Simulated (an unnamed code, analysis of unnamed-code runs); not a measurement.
### Migration in MgSc2S4 (Fd-3m): H turning about S, charge +1

The cell holds 113 atoms: 16 Mg, 32 Sc, 64 S and 1 H. Its edges and angles: a = 14.963 Å, b = 14.963 Å, c = 14.963 Å, α = 60.0°, β = 60.0°, γ = 60.0°. It derives from MgSc2S4 (space group Fd-3m). Nearest the centre at fractional (0.389, 0.389, 0.789): S27 at 1.29 Å, H113 at 1.77 Å, Sc17 at 1.91 Å, S26 at 2.51 Å, Sc76 at 2.52 Å, Sc47 at 2.56 Å, S23 at 2.58 Å, S22 at 3.00 Å. The cell carries charge +1.

| Item | Value |
| --- | --- |
| method | plane-wave PAW DFT, PBEsol; relaxation of all atoms of a defect supercell at fixed charge in a uniform background (and 2 further levels or steps) |
| program | unnamed code |
| settings of one run | cutoff 420 eV, 1×1×1 k-mesh, hop length ideal 1.34853 Å, PAW set soft 2 |
| cost | 4 runs, 95 s in all on 1 × NVIDIA GB200 with 32 threads of Arm Neoverse V2, shared host (the runs of this entry) |
| notes | In doubt: the saddle or end points were not verified (in some of the runs), which bears on barriers. The cell carries charge +1 in a uniform background. One k-point samples the zone, so gaps and level spacings can miss the band edges. In at least one step between neighbouring images a covalent bond changes partner or an atom goes far. The images sample such a step coarsely, so the top may lie higher. |
| end less start | 0.07 eV |
| hop length | 2.76 Å |
| band iterations, as the log counts them | 10 |

The top of the band lies 0.07 eV above the start and 0.00 eV above the end. An image after the top lies under the end, so a lower structure than the end lies on the path.

[Hosts, paths, dates, database ids (printed as entryN), source tags and the programs' standing remarks are cut or masked in the printed files.]
